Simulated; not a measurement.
# Bands by layer and vacuum level of monolayer T-GeI2, part 2 of 3

Wanted: the bands by layer, the work function or ionisation potential, and valence spectra of monolayer T-GeI2.

DFT, PBEsol, plane-wave PAW, default files, scalar-relativistic (the session's first sound run).

So far, gap on the k-mesh (eV): step 2 (relaxing the atoms) 2.11.

## Step 3: Bands by layer (continued)

A(k,E), top over k along the path and E. Zero: valence-band maximum.

Ten even steps from '_' (0.00 eV⁻¹) to '@' (1.72 eV⁻¹), each cell a mean:
```
::::----::____________________________________________::::::
----....::----::..______________..::------==========++------
____..........::::::....__..::--::......::::::..::..________
________________..::--::::::::........______________________
______________________......________________________________
____________________________________________________________
____________________________________________________________
____________________________________________________________
______....::::::::::::______::::::..________________________
------::....________..::::::....__..::::__________..::------
______________..--++**%%@@%%++--------==++++======::________
==----------++++--::==++--==++++--::::----========++++==--==
----------==------++++------====++==--::......::....::::----
______..::::__..==::__________..::::------------::..________
__..::::....--==________________..::__..::::::::--====::..__
++==::::----..______________________::..____________..--==++
::--::::..____________________________..::::..____..::::::::
____________________________________________..::::..________
____________________________________________________________
____________________________________________________________
____________________________________________________________
____________________________________________________________
```
Columns: k along the path (Å⁻¹) from 0 to 2.40; rows upwards: E (eV) from -6.63 to 4.19.

A(k,E), middle over k along the path and E. Zero: valence-band maximum.

Ten even steps from '_' (0.00 eV⁻¹) to '@' (1.29 eV⁻¹), each cell a mean:
```
::::====--..________________________..................::::::
@@%%==--==****==--..____________--++##%%@@@@@@@@@@@@@@%%@@@@
..::==++++++**%%##****==--==##@@**++------::::::::::::::....
____________....--**%%@@@@@@##++==--::..____________________
______________________..::..________________________________
____________________________________________________________
____________________________________________________________
____________________________________________________________
________......::::::..______..::::..________________________
..........____________::::::______..::..____________........
________________......::==--..________..::::::::::..________
....................::--..------::..........................
......____........----......::::----::..________________....
________....__..--::__________........::::------::__________
____......::====________________..::____..::::::--====::____
====----==--..______________________::..____________..--====
----::::..____________________________..::..______....::----
____________________________________________........________
____________________________________________________________
____________________________________________________________
____________________________________________________________
____________________________________________________________
```
Columns: k along the path (Å⁻¹) from 0 to 2.40; rows upwards: E (eV) from -6.63 to 4.19.

Peaks of A(k,E) at the labelled points: for each region the eleven nearest the zero at most, each over 6 % of that point's highest, and the highest may be left out; weight and spread sum the levels within three half widths or 0.3 eV, so near peaks share levels. Peaks of the spectral function, the first 40 of 57 rows:

| point | weight on | E (eV) | A (1/eV) | weight near the peak | rms spread of levels (eV) |
| --- | --- | --- | --- | --- | --- |
| K | total | -3.69 | 8.32 | 3 | 0.114 |
| K | total | -3.47 | 4.749 | 3 | 0.114 |
| K | total | -1.69 | 7.975 | 2 | 0 |
| K | total | -0.45 | 4.023 | 1 | 0 |
| K | total | 3.47 | 8.004 | 2 | 0 |
| K | total | 4.07 | 4.12 | 1 | 0 |
| K | top | -3.69 | 2.075 | 0.803 | 0.118 |
| K | top | -3.45 | 1.425 | 0.803 | 0.118 |
| K | top | -1.69 | 2.633 | 0.66 | 0 |
| K | top | -0.45 | 1.466 | 0.365 | 0 |
| K | top | 3.47 | 1.631 | 0.407 | 0 |
| K | top | 4.07 | 0.959 | 0.234 | 0 |
| K | middle | -3.69 | 1.929 | 0.541 | 0.075 |
| K | middle | -1.69 | 0.782 | 0.195 | 0 |
| K | middle | -0.45 | 0.598 | 0.149 | 0 |
| K | middle | 3.47 | 3.181 | 0.8 | 0 |
| K | middle | 4.07 | 0.623 | 0.142 | 0 |
| Γ | total | -1.93 | 4.117 | 1 | 0 |
| Γ | total | -1.15 | 8.712 | 4 | 0.126 |
| Γ | total | -0.91 | 8.902 | 4 | 0.126 |
| Γ | total | -0.55 | 4.461 | 1 | 0 |
| Γ | total | 2.11 | 4.142 | 1 | 0 |
| Γ | total | 2.71 | 7.942 | 2 | 0 |
| Γ | top | -1.93 | 1.215 | 0.295 | 0 |
| Γ | top | -1.15 | 2.629 | 1.294 | 0.125 |
| Γ | top | -0.91 | 3.041 | 1.294 | 0.125 |
| Γ | top | -0.55 | 1.012 | 0.213 | 0 |
| Γ | top | 2.11 | 0.72 | 0.174 | 0 |
| Γ | top | 2.71 | 1.134 | 0.284 | 0 |
| Γ | middle | -1.93 | 0.41 | 0.098 | 0 |
| Γ | middle | -1.17 | 1.177 | 0.407 | 0.116 |
| Γ | middle | -0.91 | 0.641 | 0.407 | 0.116 |
| Γ | middle | -0.55 | 0.905 | 0.219 | 0 |
| Γ | middle | 2.11 | 0.756 | 0.173 | 0 |
| Γ | middle | 2.71 | 3.704 | 0.94 | 0 |
| M | total | -4.29 | 4.009 | 1 | 0 |
| M | total | -2.81 | 4.27 | 1 | 0 |
| M | total | -2.49 | 4.276 | 1 | 0 |
| M | total | -1.71 | 4.161 | 1 | 0 |
| M | total | -1.17 | 5.899 | 2 | 0.049 |

The DOS has structure finer than the step of the table below, so its rows give means over 1 eV, whole bins alone (the curve runs from -26.1 to 6.90 eV). Peaks (eV: height): total -24.2: 43.8, -12.0: 7.39, -1.7: 7.99, 3.6: 8.65; I 5p -3.2: 3.21, -2.8: 3.63, -1.7: 7.41, 3.6: 2.74; I 5s -12.0: 6.88; Ge 4s -7.6: 2.53, -7.3: 1.38, -0.5: 0.694, 0.0: 0.508; Ge 4p -4.0: 1.04, -3.2: 1.36, -2.8: 1.17, 3.6: 4.95.

Table of DOS by E, zero at the valence-band maximum; means over each step; values in states/eV/cell:

| E (eV) | total | I 5p | I 5s | Ge 4s | Ge 4p | Ge 3d |
| --- | --- | --- | --- | --- | --- | --- |
| -25 | 0.00635 | 0 | 0 | 0 | 0 | 0.00635 |
| -24 | 9.99 | 0.00163 | 8.3e-4 | 2.8e-6 | 7.5e-5 | 9.99 |
| -23 | 0 | 0 | 0 | 0 | 0 | 0 |
| -22 | 0 | 0 | 0 | 0 | 0 | 0 |
| -21 | 0 | 0 | 0 | 0 | 0 | 0 |
| -20 | 0 | 0 | 0 | 0 | 0 | 0 |
| -19 | 0 | 0 | 0 | 0 | 0 | 0 |
| -18 | 0 | 0 | 0 | 0 | 0 | 0 |
| -17 | 0 | 0 | 0 | 0 | 0 | 0 |
| -16 | 0 | 0 | 0 | 0 | 0 | 0 |
| -15 | 0 | 0 | 0 | 0 | 0 | 0 |
| -14 | 0 | 0 | 0 | 0 | 0 | 0 |
| -13 | 0.740 | 0.0166 | 0.595 | 0.0892 | 0.0391 | 0 |
| -12 | 3.26 | 0.0155 | 2.97 | 0.0527 | 0.219 | 8.4e-4 |
| -11 | 0 | 0 | 0 | 0 | 0 | 0 |
| -10 | 0 | 0 | 0 | 0 | 0 | 0 |
| -9 | 0 | 0 | 0 | 0 | 0 | 0 |
| -8 | 0.891 | 0.201 | 0.0326 | 0.654 | 7.0e-5 | 0 |
| -7 | 1.11 | 0.246 | 0.144 | 0.716 | 1.9e-4 | 0 |
| -6 | 0 | 0 | 0 | 6.4e-6 | 0 | 0 |
| -5 | 0.00251 | 0.00156 | 3.9e-5 | 0 | 8.9e-4 | 0 |
| -4 | 1.42 | 0.919 | 0.0248 | 7.9e-4 | 0.465 | 6.9e-5 |
| -3 | 2.91 | 2.06 | 0.0451 | 0.0229 | 0.756 | 1.8e-4 |
| -2 | 3.73 | 3.27 | 0.0196 | 0.0305 | 0.383 | 7.4e-4 |
| -1 | 2.74 | 2.49 | 0.00271 | 0.172 | 0.0532 | 6.2e-4 |
| 0 | 1.19 | 0.930 | 0.00101 | 0.244 | 0.00819 | 4.8e-5 |
| 1 | 0 | 0 | 0 | 0 | 0 | 0 |
| 2 | 0.226 | 0.0330 | 0.0158 | 2.6e-4 | 0.167 | 0 |
| 3 | 3.31 | 0.871 | 0.0833 | 0.00234 | 2.15 | 0 |
| 4 | 2.46 | 0.792 | 0.0519 | 5.5e-4 | 1.39 | 0 |
| 5 | 1.09 | 0.0113 | 3.2e-4 | 8.1e-4 | 0.00675 | 0 |
| 6 | 2.42 | 0.0116 | 8.3e-4 | 3.2e-4 | 0.0202 | 0 |

Simulated valence spectra by photon energy, shown to 13 eV, since a deeper line would dwarf them at some energies; the 100 % can be that line's tail at the edge; this run's widths, added to any smearing of the DOS itself: Gaussian 0.1 eV, Lorentzian 0.1 eV plus 0.08 an eV of depth. Intensity against binding energy, zero at the valence-band maximum; values in % of the maximum within 13 eV:

| binding energy (eV) | 21.2 eV | 100 eV | 900 eV | 1486.7 eV | 8047.8 eV |
| --- | --- | --- | --- | --- | --- |
| -1.0 | 1.18 | 2.38 | 1.86 | 1.62 | 1.58 |
| -0.5 | 2.34 | 3.44 | 3.22 | 2.98 | 3.03 |
| 0.0 | 29.8 | 29.9 | 36.8 | 36.8 | 40.1 |
| 0.5 | 41.9 | 40.2 | 50.6 | 50.7 | 55.0 |
| 1.0 | 49.7 | 34.8 | 51.2 | 51.2 | 52.2 |
| 1.5 | 84.3 | 54.1 | 83.9 | 84.0 | 84.2 |
| 2.0 | 57.0 | 38.9 | 58.8 | 58.3 | 57.5 |
| 2.5 | 37.0 | 26.8 | 39.8 | 38.8 | 37.1 |
| 3.0 | 43.1 | 32.0 | 47.1 | 45.8 | 43.8 |
| 3.5 | 25.4 | 20.0 | 28.4 | 27.4 | 25.9 |
| 4.0 | 24.7 | 19.8 | 28.0 | 26.9 | 25.1 |
| 4.5 | 7.46 | 8.31 | 9.48 | 8.87 | 8.50 |
| 5.0 | 2.60 | 5.48 | 4.48 | 4.02 | 4.16 |
| 5.5 | 1.60 | 5.62 | 3.89 | 3.44 | 3.89 |
| 6.0 | 1.42 | 7.20 | 4.74 | 4.28 | 5.32 |
| 6.5 | 2.15 | 13.1 | 8.95 | 8.49 | 11.4 |
| 7.0 | 4.67 | 29.7 | 21.2 | 20.7 | 28.8 |
| 7.5 | 5.81 | 36.6 | 26.7 | 26.3 | 36.1 |
| 8.0 | 3.00 | 20.6 | 14.4 | 13.8 | 18.8 |
| 8.5 | 1.12 | 10.8 | 6.53 | 5.93 | 8.01 |
| 9.0 | 0.609 | 9.09 | 4.89 | 4.25 | 5.86 |
| 9.5 | 0.407 | 9.60 | 4.86 | 4.17 | 6.02 |
| 10.0 | 0.302 | 11.6 | 5.75 | 5.02 | 7.68 |
| 10.5 | 0.238 | 16.1 | 7.97 | 7.19 | 11.7 |
| 11.0 | - | 26.7 | 13.4 | 12.6 | 21.6 |
| 11.5 | - | 55.6 | 28.5 | 27.6 | 49.2 |
| 12.0 | - | 98.5 | 51.0 | 50.1 | 90.3 |
| 12.5 | - | 78.8 | 40.9 | 39.9 | 70.9 |

Maxima picked by a test of local sharpness, so broad peaks and shoulders can be missing; peaks within 0.45 eV of a curve's cut are left out. Valence peaks, by row:

| photon energy (eV) | binding energy (eV) | height (% of the maximum within 13 eV) | main shell | its share (%) |
| --- | --- | --- | --- | --- |
| 21.2 | 7.476 | 5.821 | I 5p | 99.3 |
| 21.2 | 3.876 | 26.07 | I 5p | 87.25 |
| 21.2 | 2.776 | 48.27 | I 5p | 90.89 |
| 21.2 | 1.676 | 100 | I 5p | 98.05 |
| 21.2 | 0.4763 | 42.53 | I 5p | 99.37 |
| 21.2 | 0.02626 | 31.84 | I 5p | 99.52 |
| 100 | 24.18 | 752.8 | Ge 3d | 99.96 |
| 100 | 12.08 | 100 | I 5s | 92.14 |
| 100 | 7.476 | 36.69 | Ge 4s | 65.87 |
| 100 | 3.876 | 20.76 | I 5p | 64.82 |
| 100 | 2.776 | 35.1 | I 5p | 73.95 |
| 100 | 1.676 | 64.45 | I 5p | 89.99 |
| 100 | 0.4763 | 40.9 | I 5p | 61.12 |
| 100 | 0.02626 | 31.8 | I 5p | 58.96 |
| 900 | 24.18 | 262 | Ge 3d | 99.93 |
| 900 | 12.08 | 51.83 | I 5s | 90.98 |
| 900 | 7.476 | 26.79 | Ge 4s | 63.36 |
| 900 | 3.876 | 29.45 | I 5p | 74.28 |
| 900 | 2.776 | 52.11 | I 5p | 80.97 |
| 900 | 1.676 | 100 | I 5p | 94.29 |
| 900 | 0.4763 | 51.49 | I 5p | 78.93 |
| 900 | 0.02626 | 39.26 | I 5p | 77.64 |
| 1487 | 24.18 | 118.3 | Ge 3d | 99.85 |
| 1487 | 12.08 | 50.93 | I 5s | 93.34 |
| 1487 | 7.476 | 26.33 | Ge 4s | 64.51 |
| 1487 | 3.876 | 28.31 | I 5p | 78.04 |
| 1487 | 2.776 | 50.89 | I 5p | 83.74 |
| 1487 | 1.676 | 100 | I 5p | 95.23 |
| 1487 | 0.4763 | 51.54 | I 5p | 79.63 |
| 1487 | 0.02626 | 39.26 | I 5p | 78.41 |
| 8048 | 24.18 | 7.318 | Ge 3d | 96.1 |
| 8048 | 12.08 | 91.7 | I 5s | 97.42 |
| 8048 | 7.476 | 36.22 | Ge 4s | 67.49 |
| 8048 | 3.876 | 26.54 | I 5p | 83.97 |
| 8048 | 2.776 | 48.88 | I 5p | 87.94 |
| 8048 | 1.676 | 100 | I 5p | 96.06 |
| 8048 | 0.4763 | 55.93 | I 5p | 74.02 |
| 8048 | 0.02626 | 42.82 | I 5p | 72.52 |

From the valence-band maximum. Table of planar mean, electrostatic potential by z:

z (Å), planar mean, electrostatic potential (eV) and a bar from the least value:
```
      0.0       5.62 ##############################
      0.5       5.62 ##############################
      1.0       5.62 ##############################
      1.5       5.62 ##############################
      2.0       5.62 ##############################
      2.5       5.62 ##############################
      3.0       5.62 ##############################
      3.5       5.62 ##############################
      4.0       5.61 ##############################
      4.5       5.61 ##############################
      5.0       5.58 ##############################
      5.5       5.45 #############################
      6.0       4.88 ############################
      6.5       2.29 ###################
      7.0      -0.86 ##########
      7.5      -0.76 ##########
      8.0      -1.91 ######
      8.5      -1.63 #######
      9.0      -3.87 
      9.5      -3.43 #
     10.0      -1.43 ########
     10.5      -1.81 ######
     11.0      -0.70 ##########
     11.5      -0.64 ##########
     12.0       3.13 ######################
     12.5       5.08 ############################
     13.0       5.50 ##############################
     13.5       5.59 ##############################
     14.0       5.61 ##############################
     14.5       5.61 ##############################
     15.0       5.62 ##############################
     15.5       5.62 ##############################
     16.0       5.62 ##############################
     16.5       5.62 ##############################
     17.0       5.62 ##############################
     17.5       5.62 ##############################
     18.0       5.62 ##############################
```

Shapes are the site's partial DOS without matrix elements, which overweights lines from ligand s bands. The intensity by emission energy less the core level's binding energy, zero at the valence-band maximum; read off at these points; values in % of the unpolarised maximum:

| emission energy less the core level's binding energy (eV) | Ge K-beta valence | Ge K-beta valence, E along x | Ge K-beta valence, E along y | Ge K-beta valence, E along z | Ge L3-N1 |
| --- | --- | --- | --- | --- | --- |
| -26 | 0.494 | 0.492 | 0.492 | 0.497 | 0.237 |
| -25 | 0.553 | 0.551 | 0.551 | 0.556 | 0.266 |
| -24 | 0.623 | 0.621 | 0.621 | 0.626 | 0.302 |
| -23 | 0.707 | 0.704 | 0.704 | 0.711 | 0.345 |
| -22 | 0.812 | 0.809 | 0.809 | 0.817 | 0.399 |
| -21 | 0.946 | 0.943 | 0.943 | 0.952 | 0.467 |
| -20 | 1.12 | 1.12 | 1.12 | 1.13 | 0.556 |
| -19 | 1.36 | 1.36 | 1.36 | 1.37 | 0.676 |
| -18 | 1.71 | 1.71 | 1.71 | 1.71 | 0.846 |
| -17 | 2.23 | 2.23 | 2.23 | 2.22 | 1.10 |
| -16 | 3.09 | 3.11 | 3.11 | 3.06 | 1.53 |
| -15 | 4.69 | 4.74 | 4.74 | 4.58 | 2.39 |
| -14 | 7.93 | 8.06 | 8.06 | 7.67 | 4.59 |
| -13 | 13.8 | 13.8 | 13.8 | 13.7 | 9.49 |
| -12 | 17.0 | 16.5 | 16.5 | 18.1 | 9.55 |
| -11 | 12.3 | 11.8 | 11.8 | 13.4 | 7.33 |
| -10 | 8.45 | 8.17 | 8.17 | 9.02 | 9.98 |
| -9 | 7.50 | 7.32 | 7.32 | 7.85 | 22.6 |
| -8 | 8.53 | 8.37 | 8.37 | 8.87 | 73.8 |
| -7 | 11.9 | 11.6 | 11.6 | 12.3 | 85.5 |
| -6 | 19.8 | 19.3 | 19.3 | 20.9 | 28.1 |
| -5 | 40.2 | 39.0 | 39.0 | 42.7 | 11.0 |
| -4 | 78.6 | 77.4 | 77.4 | 80.8 | 6.97 |
| -3 | 100.0 | 101 | 101 | 98.4 | 7.62 |
| -2 | 78.1 | 78.7 | 78.7 | 77.0 | 10.8 |
| -1 | 42.4 | 44.2 | 44.2 | 38.7 | 28.3 |
| 0 | 21.0 | 22.2 | 22.2 | 18.5 | 34.4 |
| 1 | 11.4 | 11.9 | 11.9 | 10.5 | 7.13 |

Sums over each group's atoms; left-over states aren't shared out by site. Site centres, by row:

| group | element | shell | occupied states | centre of occupied part (eV) | centre up to the window's top (eV) |
| --- | --- | --- | --- | --- | --- |
| layer 1 | I | 5s | 1.918 | -11.73 | -11.16 |
| layer 1 | I | 5p | 5.079 | -2.198 | -1.38 |
| layer 2 | Ge | 4s | 1.982 | -6.174 | -6.151 |
| layer 2 | Ge | 4p | 1.925 | -4.209 | 0.7639 |
| layer 2 | Ge | 3d | 10 | -24.18 | -24.18 |
| layer 3 | I | 5s | 1.918 | -11.73 | -11.16 |
| layer 3 | I | 5p | 5.079 | -2.198 | -1.38 |

Shapes are the site's partial DOS without matrix elements, which overweights lines from ligand s bands. Emission peaks, by row:

| line | energy (eV) | height (%) |
| --- | --- | --- |
| Ge K-beta valence | -12.13 | 17.17 |
| Ge K-beta valence | -3.026 | 100 |
| Ge K-beta valence, E along x | -12.23 | 16.71 |
| Ge K-beta valence, E along x | -3.026 | 100.8 |
| Ge K-beta valence, E along y | -12.23 | 16.71 |
| Ge K-beta valence, E along y | -3.026 | 100.8 |
| Ge K-beta valence, E along z | -12.08 | 18.17 |
| Ge K-beta valence, E along z | -3.026 | 98.41 |
| Ge L3-N1 | -12.53 | 10.6 |
| Ge L3-N1 | -7.426 | 100 |
| Ge L3-N1 | -0.4263 | 42.32 |

The broadened DOS, unweighted empty DOS by E, zero at the valence-band maximum; read off at these points:

| E (eV) | broadened DOS, unweighted empty DOS (states/eV/cell) |
| --- | --- |
| 1.250 | 9.1e-5 |
| 1.500 | 0.00333 |
| 1.750 | 0.0312 |
| 2.000 | 0.148 |
| 2.250 | 0.477 |
| 2.500 | 1.21 |
| 2.750 | 2.31 |
| 3.000 | 3.40 |
| 3.250 | 4.47 |
| 3.500 | 5.56 |
| 3.549 | 5.63 |
| 3.750 | 4.38 |
| 4.000 | 1.65 |
| 4.250 | 0.347 |
| 4.500 | 0.220 |
| 4.750 | 0.479 |
| 5.000 | 0.948 |
| 5.250 | 1.84 |
| 5.500 | 2.86 |
| 5.549 | 2.94 |
| 5.750 | 2.33 |
| 6.000 | 1.77 |
| 6.250 | 2.51 |

The spectra weight each projected shell by its atomic cross section (Dirac–Hartree–Slater) and angular factor, for linear light with the analyser at 30° from the polarisation. Broadening, on top of any smearing of the DOS itself: a Gaussian of 0.1 eV and a Lorentzian of 0.1 eV plus 0.08 times the binding energy (full widths), Fermi edge at 77 K. Each atom is damped by exp[−depth/(λ cos θ)], θ = 75° from the normal, λ from the universal curve. Curves are cut 10 eV under the photon energy, above any shell that the free atom's threshold puts out of reach, or at the lower edge of the window: 11 eV at 21.2 eV, 26.1 eV at 100 eV, 26.1 eV at 900 eV, 26.1 eV at 1486.7 eV and 26.1 eV at 8047.8 eV. Dipole terms alone, which is rough above 3 keV; no background, satellites or final-state effects.

Run time: 6 s on 4 threads of Arm Neoverse V1, shared host (SCF, states at listed k-points, fields at the nuclei and DOS, PBEsol, GeI2, 3 atoms, k-mesh 6×6×1, cutoff 420 eV).

(Part 2 of 3 ends here.)

[Logs are printed without paths, hosts, clocks, repeated set-up lines and the standing remarks that a program may print on its own settings, such as how far it seeks lower states.]

[Hosts, paths, dates, database ids (printed as entryN), source tags and the programs' standing remarks are cut or masked in the printed files.]

[Maps of the electrostatic potential energy from the program leave out the sawtooth potential of an applied field or a dipole correction, so their vacuum need not be flat; work functions include it.]
